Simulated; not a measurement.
# Surface bands of Nb(111), 11 layers

Wanted: the surface levels of Nb(111), 11 layers, and its levels against the vacuum.

Program: an electronic-structure code. Level of theory: plane-wave DFT, PBEsol, built-in PAW, in the first sound run; inputs show where later runs differ. Results are calculated unless marked as measured.

**What experiment says.**

“Anisotropic work function of elemental crystals” (2019, arxiv:1902.07811) quotes from earlier work for Nb (clean (111) face, a compiled value): work function (clean (111) face, a compiled value) 4.08 eV.

### 1. Starting point

The cell holds 11 atoms: 11 Nb. Cell: a = 4.667 Å, b = 4.667 Å, c = 27.526 Å, α = 90.0°, β = 90.0°, γ = 60.0°. Vacuum lies along c.

### 2. Relaxation

The structure is relaxed first, because levels and dipoles at a surface follow the positions of the outer atoms.

File input.yaml:

```yaml
crystal:
  lattice:
    - [4.6669047558, 0.0, 0.0]
    - [2.3334523779, 4.0416580756, 0.0]
    - [0.0, 0.0, 27.5262794416]
  atoms:
    - { symbol: Nb, position: [0.6666666667, 0.6666666667, 0.3269602788] }
    - { symbol: Nb, position: [0.0, 0.0, 0.361568223] }
    - { symbol: Nb, position: [0.3333333333, 0.3333333333, 0.3961761673] }
    - { symbol: Nb, position: [0.6666666667, 0.6666666667, 0.4307841115] }
    - { symbol: Nb, position: [0.0, 0.0, 0.4653920558] }
    - { symbol: Nb, position: [0.3333333333, 0.3333333333, 0.5] }
    - { symbol: Nb, position: [0.6666666667, 0.6666666667, 0.5346079442] }
    - { symbol: Nb, position: [0.0, 0.0, 0.5692158885] }
    - { symbol: Nb, position: [0.3333333333, 0.3333333333, 0.6038238327] }
    - { symbol: Nb, position: [0.6666666667, 0.6666666667, 0.638431777] }
    - { symbol: Nb, position: [0.0, 0.0, 0.6730397212] }
kpoints:
  mp_grid: { grid: [12, 12, 1] }
hamiltonian:
  xc: pbesol
scf:
  occupations: { method: fermi_dirac, width: 0.1 }
  convergence: { dr2_threshold: 1.0e-08 }
efield:
  axis: 3
  dipole_correction: true
  ramp_position: 0.97
  ramp_width: 0.06
relax:
  f_tol: 0.01
  max_steps: 60
  constraints: [{ sites: [3, 4, 5, 6, 7] }]
output:
  write_potential: true
  write_density: true
  volumetric_format: npy
```

Run with:

```bash
$ dft run input.yaml --threads 4 --pin off --max-ram 12288MiB --backend cpu --events-out ev --progress --plain --runs-dir out
```

Numbers of over 12 decimals in the logs are rounded to 6 here.

The program printed:

```text
Engine: dft, x86_64-unknown-linux-gnu
Pseudopotentials: kind: paw
Pseudopotential: Nb, paw, valence charge 13, recommended cutoff 420 eV (normal), Nb.paw
Functional definition: PBEsol
  exchange = pbesol_x
  correlation = pbesol_c
Crystal: 11 atoms, lattice volume = 519.202 Å³
Basis set: ecut = 420 eV, 10177 PW (Γ), exchange–correlation on 64×64×384 points (8 copies of the dense FFT grid, shifted against one another)
Bands: 86, of which v1, the nominal top of the filled ones, is band 72 counted from 1 (71 counted from 0)
Symmetry: 6 space group operations
k-points: 19 of 144 (time reversal used)
Non-local potential: Nb, projectors of the file, l = 0: 3, l = 1: 2, l = 2: 2, l = 3: 1
PAW form: soft (Blöchl's): semilocal exchange-correlation on the pseudo side does not see the compensation charge
PAW frozen core: Nb, regenerated for the run's functional, and the local potential with it (the file was generated under x = pbe(κ = 0.804, μ = 0.219515), c = pbe(β = 0.066725))
PAW one-centre angular grid: Nb, 590 points (default); XC on 64 Gauss nodes
Initial density: superposition of atomic densities (neutral atoms: chi_scale 0, normalization atom), corrected by the library's trained network
Initial wavefunctions: pseudopotential atomic-orbital guess
Functional: x = pbesol(κ = 0.804, μ = 0.123457), c = pbesol(β = 0.046)
SCF iter   1: F=—  HF=-49443.249283 eV  |F-HF|=—  |Δ(HF+E_count)|=         —  Δρ=9.47e-3  dr2=7.51e0  ethr=1.77e-3  p=0.000 e·Å  D=2.77e-13 V/Å  ΔV_dip=-0.00 eV  dr2_dipole=1.76e-8  V_vac-E_F(+/−)=3.92/3.92 eV  ⟨swp⟩=9.7  Hψ=7800  notcnv=0
efield: sawtooth ramp at fractional position 0.9700 (set: `efield.ramp_position`, or a place that a band, a saddle search or an elastic batch's reference lends), width 0.0600; the density the first Hamiltonian is built on has a dipole p = 0.000 e·Å; the dipole correction subtracts the counter field D = 2.77e-13 V/Å, which shifts the + side's vacuum level by -0.00 eV against the − side's; the planar-averaged density in the ramp window peaks in size at 1.9e-5 e/Å³
preconditioner: auto → LDOS  [metal: Δε(μ)=0.043 eV  Ē_g=3.063 eV  σ=0.100 eV  W_gap=0.11  n_scr=96 (ndim 8)  ℏωp=12.1 eV  f_vac=0.536  D(μ)=14.08/eV (n_scr^D=96)  β→1.0]
SCF iter   2: F=—  HF=-49443.097620 eV  |F-HF|=—  |Δ(HF+E_count)|=   1.52e-1  Δρ=3.98e-3  dr2=8.27e-1  ethr=1.77e-3  p=-0.000 e·Å  D=-2.17e-5 V/Å  ΔV_dip=0.00 eV  dr2_dipole=5.67e-7  V_vac-E_F(+/−)=3.37/3.37 eV  ⟨swp⟩=2.9  Hψ=2085  notcnv=0
SCF iter   3: F=—  HF=-49443.076073 eV  |F-HF|=—  |Δ(HF+E_count)|=   2.15e-2  Δρ=8.28e-4  dr2=2.27e-2  ethr=5.79e-4  p=0.000 e·Å  D=2.19e-5 V/Å  ΔV_dip=-0.00 eV  dr2_dipole=8.55e-7  V_vac-E_F(+/−)=3.52/3.52 eV  ⟨swp⟩=2.0  Hψ=1789  notcnv=0
SCF iter   4: F=—  HF=-49443.076243 eV  |F-HF|=—  |Δ(HF+E_count)|=   1.70e-4  Δρ=1.98e-4  dr2=3.99e-4  ethr=1.58e-5  p=-0.000 e·Å  D=-8.51e-6 V/Å  ΔV_dip=0.00 eV  dr2_dipole=2.59e-7  V_vac-E_F(+/−)=3.49/3.49 eV  ⟨swp⟩=2.2  Hψ=2016  notcnv=0
SCF iter   5: F=—  HF=-49443.076260 eV  |F-HF|=—  |Δ(HF+E_count)|=   1.65e-5  Δρ=5.81e-5  dr2=3.55e-5  ethr=2.79e-7  p=0.000 e·Å  D=3.12e-6 V/Å  ΔV_dip=-0.00 eV  dr2_dipole=7.27e-9  V_vac-E_F(+/−)=3.49/3.49 eV  ⟨swp⟩=2.8  Hψ=2289  notcnv=0
SCF iter   6: F=—  HF=-49443.076277 eV  |F-HF|=—  |Δ(HF+E_count)|=   1.72e-5  Δρ=2.19e-5  dr2=4.80e-6  ethr=2.48e-8  p=-0.000 e·Å  D=-1.92e-6 V/Å  ΔV_dip=0.00 eV  dr2_dipole=5.68e-9  V_vac-E_F(+/−)=3.49/3.49 eV  ⟨swp⟩=3.0  Hψ=3324  notcnv=0
SCF iter   7: F=—  HF=-49443.077010 eV  |F-HF|=—  |Δ(HF+E_count)|=   7.34e-4  Δρ=5.08e-6  dr2=2.21e-7  ethr=3.36e-9  p=0.000 e·Å  D=2.56e-7 V/Å  ΔV_dip=-0.00 eV  dr2_dipole=4.79e-10  V_vac-E_F(+/−)=3.49/3.49 eV  ⟨swp⟩=2.8  Hψ=3198  notcnv=0
SCF iter   8: F=—  HF=-49443.077011 eV  |F-HF|=—  |Δ(HF+E_count)|=   2.74e-7  Δρ=1.65e-6  dr2=3.95e-8  ethr=1.55e-10  p=-0.000 e·Å  D=-9.58e-8 V/Å  ΔV_dip=0.00 eV  dr2_dipole=6.70e-12  V_vac-E_F(+/−)=3.49/3.49 eV  ⟨swp⟩=2.5  Hψ=2877  notcnv=0
SCF iter   9: F=-49443.077011 eV  HF=-49443.077011 eV  |F-HF|=7.71e-9  |Δ(HF+E_count)|=   3.97e-8  Δρ=5.50e-7  dr2=3.08e-9  ethr=6.99e-12  p=0.000 e·Å  D=4.28e-8 V/Å  ΔV_dip=-0.00 eV  dr2_dipole=5.70e-15  V_vac-E_F(+/−)=3.49/3.49 eV  ⟨swp⟩=10.3  Hψ=11649  notcnv=0
SCF 1 converged in 9 iterations: F = -49443.077011 eV  dr2 = 3.08e-9
  greatest PAW one-centre occupation: 0.998 electrons in one spin orbital (limit 2), on the Nb atom at site 5 (counted from 0), in its partial waves of l = 0
relax step   1: F+E_penalty+E_count = -49443.07701068 eV  Δ(F+E_penalty+E_count) = +0.000e0 eV  max|allowed force component| = 2.016e0 eV/Å  Δτ_max = 0.0000 Å  (9 SCF iters, accepted)
Initial density: handed on by an earlier stage of this run
Initial wavefunctions: those handed on with the density
iter 1 solved again at ethr=5.53e-4 eV; its pass at ethr=3.10e-3 eV (dr2=7.90e-1 eV) is discarded
SCF iter   1: F=—  HF=-49443.891965 eV  |F-HF|=—  |Δ(HF+E_count)|=         —  Δρ=1.02e-2  dr2=8.43e-1  ethr=5.53e-4  p=0.000 e·Å  D=4.28e-8 V/Å  ΔV_dip=-0.00 eV  dr2_dipole=7.67e-11  V_vac-E_F(+/−)=3.53/3.53 eV  ⟨swp⟩=1.6  Hψ=5431  notcnv=0
efield: sawtooth ramp at fractional position 0.9700 (set: `efield.ramp_position`, or a place that a band, a saddle search or an elastic batch's reference lends), width 0.0600; the density the first Hamiltonian is built on has a dipole p = 0.000 e·Å; the dipole correction subtracts the counter field D = 4.28e-8 V/Å, which shifts the + side's vacuum level by -0.00 eV against the − side's; the planar-averaged density in the ramp window peaks in size at 1.3e-7 e/Å³
preconditioner: auto → LDOS  [metal: Δε(μ)=0.011 eV  Ē_g=3.135 eV  σ=0.100 eV  W_gap=0.03  n_scr=96 (ndim 8)  ℏωp=12.1 eV  f_vac=0.549  D(μ)=15.05/eV (n_scr^D=110)  β→1.0]
SCF iter   2: F=—  HF=-49443.793260 eV  |F-HF|=—  |Δ(HF+E_count)|=   9.87e-2  Δρ=3.01e-3  dr2=7.66e-2  ethr=5.53e-4  p=-0.000 e·Å  D=-1.60e-6 V/Å  ΔV_dip=0.00 eV  dr2_dipole=6.24e-7  V_vac-E_F(+/−)=3.59/3.59 eV  ⟨swp⟩=3.1  Hψ=2439  notcnv=0
SCF iter   3: F=—  HF=-49443.788750 eV  |F-HF|=—  |Δ(HF+E_count)|=   4.51e-3  Δρ=1.16e-3  dr2=2.18e-2  ethr=5.35e-5  p=-0.000 e·Å  D=-1.90e-5 V/Å  ΔV_dip=0.00 eV  dr2_dipole=2.35e-6  V_vac-E_F(+/−)=3.68/3.68 eV  ⟨swp⟩=2.9  Hψ=3069  notcnv=0
SCF iter   4: F=—  HF=-49443.786777 eV  |F-HF|=—  |Δ(HF+E_count)|=   1.97e-3  Δρ=4.70e-4  dr2=1.67e-3  ethr=1.53e-5  p=0.000 e·Å  D=1.16e-6 V/Å  ΔV_dip=-0.00 eV  dr2_dipole=1.60e-8  V_vac-E_F(+/−)=3.70/3.70 eV  ⟨swp⟩=2.1  Hψ=2419  notcnv=0
[...]
SCF iter  10: F=-49443.904930 eV  HF=-49443.904930 eV  |F-HF|=2.40e-9  |Δ(HF+E_count)|=   8.91e-9  Δρ=3.52e-7  dr2=1.70e-9  ethr=6.99e-12  p=-0.000 e·Å  D=-1.76e-7 V/Å  ΔV_dip=0.00 eV  dr2_dipole=7.06e-11  V_vac-E_F(+/−)=3.96/3.96 eV  ⟨swp⟩=9.3  Hψ=11171  notcnv=0
SCF 3 converged in 10 iterations: F = -49443.904930 eV  dr2 = 1.70e-9
relax step   3: F+E_penalty+E_count = -49443.90493011 eV  Δ(F+E_penalty+E_count) = -1.174e-1 eV  max|allowed force component| = 3.602e-1 eV/Å  Δτ_max = 0.1686 Å  (10 SCF iters, accepted)
[...]
relax step   4: F+E_penalty+E_count = -49443.86494657 eV  Δ(F+E_penalty+E_count) = +3.998e-2 eV  max|allowed force component| = 5.408e-1 eV/Å  Δτ_max = 0.0932 Å  (9 SCF iters, rejected (line search))
SCF iter   1: F=—  HF=-49443.929338 eV  |F-HF|=—  |Δ(HF+E_count)|=         —  Δρ=3.45e-3  dr2=2.26e-1  ethr=1.09e-3  p=0.000 e·Å  D=4.98e-9 V/Å  ΔV_dip=-0.00 eV  dr2_dipole=1.50e-10  V_vac-E_F(+/−)=3.81/3.81 eV  ⟨swp⟩=4.1  Hψ=2965  notcnv=0
efield: sawtooth ramp at fractional position 0.9700 (set: `efield.ramp_position`, or a place that a band, a saddle search or an elastic batch's reference lends), width 0.0600; the density the first Hamiltonian is built on has a dipole p = 0.000 e·Å; the dipole correction subtracts the counter field D = 4.98e-9 V/Å, which shifts the + side's vacuum level by -0.00 eV against the − side's; the planar-averaged density in the ramp window peaks in size at 2.4e-7 e/Å³
preconditioner: auto → LDOS  [metal: Δε(μ)=0.006 eV  Ē_g=3.203 eV  σ=0.100 eV  W_gap=0.02  n_scr=96 (ndim 8)  ℏωp=12.1 eV  f_vac=0.555  D(μ)=14.79/eV (n_scr^D=108)  β→1.0]
SCF iter   2: F=—  HF=-49443.918599 eV  |F-HF|=—  |Δ(HF+E_count)|=   1.07e-2  Δρ=8.75e-4  dr2=6.13e-3  ethr=1.58e-4  p=0.000 e·Å  D=5.00e-6 V/Å  ΔV_dip=-0.00 eV  dr2_dipole=8.86e-8  V_vac-E_F(+/−)=3.87/3.87 eV  ⟨swp⟩=1.4  Hψ=1942  notcnv=0
SCF iter   3: F=—  HF=-49443.917719 eV  |F-HF|=—  |Δ(HF+E_count)|=   8.81e-4  Δρ=3.36e-4  dr2=1.68e-3  ethr=4.29e-6  p=-0.000 e·Å  D=-2.03e-6 V/Å  ΔV_dip=0.00 eV  dr2_dipole=1.29e-9  V_vac-E_F(+/−)=3.88/3.88 eV  ⟨swp⟩=2.2  Hψ=2923  notcnv=0
SCF iter   4: F=—  HF=-49443.917636 eV  |F-HF|=—  |Δ(HF+E_count)|=   8.23e-5  Δρ=9.71e-5  dr2=1.08e-4  ethr=1.18e-6  p=-0.000 e·Å  D=-1.55e-6 V/Å  ΔV_dip=0.00 eV  dr2_dipole=8.79e-11  V_vac-E_F(+/−)=3.89/3.89 eV  ⟨swp⟩=2.4  Hψ=2552  notcnv=0
SCF iter   5: F=—  HF=-49443.917638 eV  |F-HF|=—  |Δ(HF+E_count)|=   1.36e-6  Δρ=2.85e-5  dr2=1.49e-5  ethr=7.54e-8  p=-0.000 e·Å  D=-1.06e-6 V/Å  ΔV_dip=0.00 eV  dr2_dipole=3.66e-12  V_vac-E_F(+/−)=3.89/3.89 eV  ⟨swp⟩=2.7  Hψ=3182  notcnv=0
SCF iter   6: F=—  HF=-49443.917638 eV  |F-HF|=—  |Δ(HF+E_count)|=   3.14e-7  Δρ=1.10e-5  dr2=1.98e-6  ethr=1.04e-8  p=-0.000 e·Å  D=-4.36e-7 V/Å  ΔV_dip=0.00 eV  dr2_dipole=5.50e-11  V_vac-E_F(+/−)=3.89/3.89 eV  ⟨swp⟩=2.1  Hψ=2455  notcnv=0
SCF iter   7: F=—  HF=-49443.918373 eV  |F-HF|=—  |Δ(HF+E_count)|=   7.35e-4  Δρ=3.66e-6  dr2=1.06e-7  ethr=1.39e-9  p=-0.000 e·Å  D=-2.26e-7 V/Å  ΔV_dip=0.00 eV  dr2_dipole=2.43e-13  V_vac-E_F(+/−)=3.89/3.89 eV  ⟨swp⟩=2.5  Hψ=2887  notcnv=0
SCF iter   8: F=-49443.918373 eV  HF=-49443.918373 eV  |F-HF|=2.10e-8  |Δ(HF+E_count)|=   1.36e-7  Δρ=1.01e-6  dr2=7.03e-9  ethr=6.99e-12  p=-0.000 e·Å  D=-5.31e-8 V/Å  ΔV_dip=0.00 eV  dr2_dipole=3.70e-13  V_vac-E_F(+/−)=3.89/3.89 eV  ⟨swp⟩=10.7  Hψ=12397  notcnv=0
SCF 5 converged in 8 iterations: F = -49443.918373 eV  dr2 = 7.03e-9
relax step   5: F+E_penalty+E_count = -49443.91837298 eV  Δ(F+E_penalty+E_count) = -1.344e-2 eV  max|allowed force component| = 4.117e-3 eV/Å  Δτ_max = 0.0382 Å  (8 SCF iters, accepted)
NSCF: frozen V_eff on 19 k-points
the band table was solved once a step of the walk had ended and its energy, with any forces and stress, was formed, with the checks that follow a solve (7834 applications of the Hamiltonian). They found nothing against the state; the energy, forces and stress were not computed again (output.eigenvalues in the input reference)
WARN: The output density's exchange-correlation potential varies sharply where the density is thin. Do not read a vacuum level from v_tot or v_xc, or from such a field of the output density. On a cell that repeats whose density bears no net charge and no dipole along the vacuum's axis use v_es (v_loc + v_h of the components); under efield.dipole_correction with no amplitude use v_es + v_field, which holds any externa [...]
SCF converged after 8 iterations
Free energy (F): -49443.918373 eV
Harris-Foulkes:  -49443.918373 eV  (|F-HF|=2.10e-8)
Internal energy: -49443.442353 eV  (E = F + TS)
E sigma→0 (E₀):  -49443.680363 eV
Entropy (-TS):   -0.476020 eV (-43.275 meV/atom)
Fermi energy:    4.422851 eV
Dipole field:    D = -0.000001 V/Å  (p = -0.000002 e·Å, saw-weighted, corrected)
Work function:   Φ+ = 3.8950 eV   Φ− = 3.8950 eV
Levels:          The Fermi level and band energies are counted from a zero that moves with the ramp; work functions are not
--- Per-component energies (eV) ---
  E_band       = -2652.324987
  E_kinetic    = 4344.235001
  E_local      = -187197.347264  (includes V_loc(G=0)·N_el)
  E_nonlocal   = 1347.117484
  E_hartree    = 91192.706080
  E_xc         = -1913.579021
  E_vxc        = -2330.036256  (∫ρ·V_xc dr)
  E_paw        = -33198.228911  (= ΣΔE_a)
  E_vpaw       = -1201.729429  (= ΣTr[D̂ρ^β])
  E_aug_tail   = 0.000065  (compensation charges beyond the density's cutoff)
  E_efield     = 0.000000  (sawtooth field / dipole correction)
  E_vefield    = -0.000000  (∫n·V_field dr)
  E_ewald      = 75979.578413
  E_core_change = 2.075798  (= ΣΔE_core)
  E_smearing   = -0.476020  (= −TS)
  E_closure    = 0.000000  (closes the sum)
  Σ components = -49443.918373   (vs F -49443.918373, Δ=0.00e0)
--- Forces (eV/Å), atoms counted from 1 ---
  atom   1  Nb    -0.00000000    -0.00000000     0.00389021
  atom   2  Nb     0.00000000     0.00000000     0.00216712
  atom   3  Nb    -0.00000000     0.00000000    -0.00410784
  atom   4  Nb     0.00000000    -0.00000000     0.64582770
  atom   5  Nb     0.00000000    -0.00000000     0.02103562
  atom   6  Nb    -0.00000000    -0.00000000    -0.00000421
  atom   7  Nb     0.00000000     0.00000000    -0.02104431
  atom   8  Nb    -0.00000000     0.00000000    -0.64583088
  atom   9  Nb    -0.00000000    -0.00000000     0.00411712
  atom  10  Nb     0.00000000     0.00000000    -0.00216212
  atom  11  Nb     0.00000000     0.00000000    -0.00389023
  max |Σ_I F_I| component: 1.81e-6 eV/Å
--- Band table (eV; the first three rows and the last of 19) ---
  k-point 0: bands = [... 68 lower, 3.9140, 3.9140, 4.0965, 4.3936, 4.4312, 4.4317, 4.4317, 4.6692, ... 10 higher]
  k-point 1: bands = [... 68 lower, 3.9719, 4.0180, 4.1487, 4.4314, 4.4608, 4.4898, 4.5569, 4.6676, ... 10 higher]
  k-point 2: bands = [... 68 lower, 4.1321, 4.2138, 4.2257, 4.5235, 4.6221, 4.6675, 4.6807, 4.8695, ... 10 higher]
  k-point 18: bands = [... 68 lower, 4.1186, 4.2695, 4.2695, 4.7090, 4.7109, 4.7222, 4.7222, 4.9455, ... 10 higher]
--- Relaxed structure (5 steps of the walk, 4 accepted, 0 SCFs on fresh bases) ---
  F+E_penalty+E_count = -49443.91837298 eV   max|allowed force component| = 4.117e-3 eV/Å
  atoms:
    - { symbol: Nb, position: [0.666667, 0.666667, 0.338864] }
    - { symbol: Nb, position: [1.7234701578239063e-18, 0, 0.365516] }
    - { symbol: Nb, position: [0.333333, 0.333333, 0.394720] }
    - { symbol: Nb, position: [0.666667, 0.666667, 0.430784] }
    - { symbol: Nb, position: [0.0, 0.0, 0.4653920558] }
    - { symbol: Nb, position: [0.333333, 0.333333, 0.5] }
    - { symbol: Nb, position: [0.666667, 0.666667, 0.5346079442] }
    - { symbol: Nb, position: [0.0, 0.0, 0.5692158885] }
    - { symbol: Nb, position: [0.333333, 0.333333, 0.605280] }
    - { symbol: Nb, position: [0.666667, 0.666667, 0.634484] }
    - { symbol: Nb, position: [-5.1965954842916805e-18, 0, 0.661136] }
```

The job ended after 1.9 min (4 threads of Intel Xeon Platinum 8375C at 2.90GHz (Ice Lake), shared host; peak memory 1.5 GiB).

Step by step:

| step | energy less that of the first step (eV) | largest force component (eV/Å) |
| --- | --- | --- |
| 1 | 0.0000 | 2.0164 |
| 2 | -0.7105 | 0.9023 |
| 3 | -0.8279 | 0.3602 |
| 4 | -0.7879 | 0.5408 |
| 5 | -0.8414 | 0.0041 |

Relaxation step 4 was tried and not accepted.

Forces are held to the 6 operations that the run works with; a distortion that breaks them can't arise in this run.

The atoms that moved most (Å):

| atom | dx | dy | dz | length |
| --- | --- | --- | --- | --- |
| Nb11 | 0.000 | 0.000 | -0.328 | 0.328 |
| Nb1 | 0.000 | 0.000 | 0.328 | 0.328 |
| Nb10 | 0.000 | 0.000 | -0.109 | 0.109 |
| Nb2 | 0.000 | 0.000 | 0.109 | 0.109 |
| Nb3 | 0.000 | 0.000 | -0.040 | 0.040 |
| Nb9 | 0.000 | 0.000 | 0.040 | 0.040 |

Numbers from this step:

```yaml
energy_at_zero_smearing: -49443.6804 eV
work_function_upper_face: 3.895 eV
```

The relaxation took 5 steps and lowered the energy by 0.84 eV; the largest force on the free atoms ends at 0.0041 eV/Å.

The work function of the upper face is 3.90 eV.

(Continued in part 2 of 3.)

[Logs are printed without paths, hosts, clocks, repeated set-up lines and the standing remarks that a program may print on its own settings, such as how far it seeks lower states.]

[Hosts, paths, dates, database ids (printed as entryN), source tags and the programs' standing remarks are cut or masked in the printed files.]

[Maps of the electrostatic potential energy from the program leave out the sawtooth potential of an applied field or a dipole correction, so their vacuum need not be flat; planar profiles and work functions include it.]
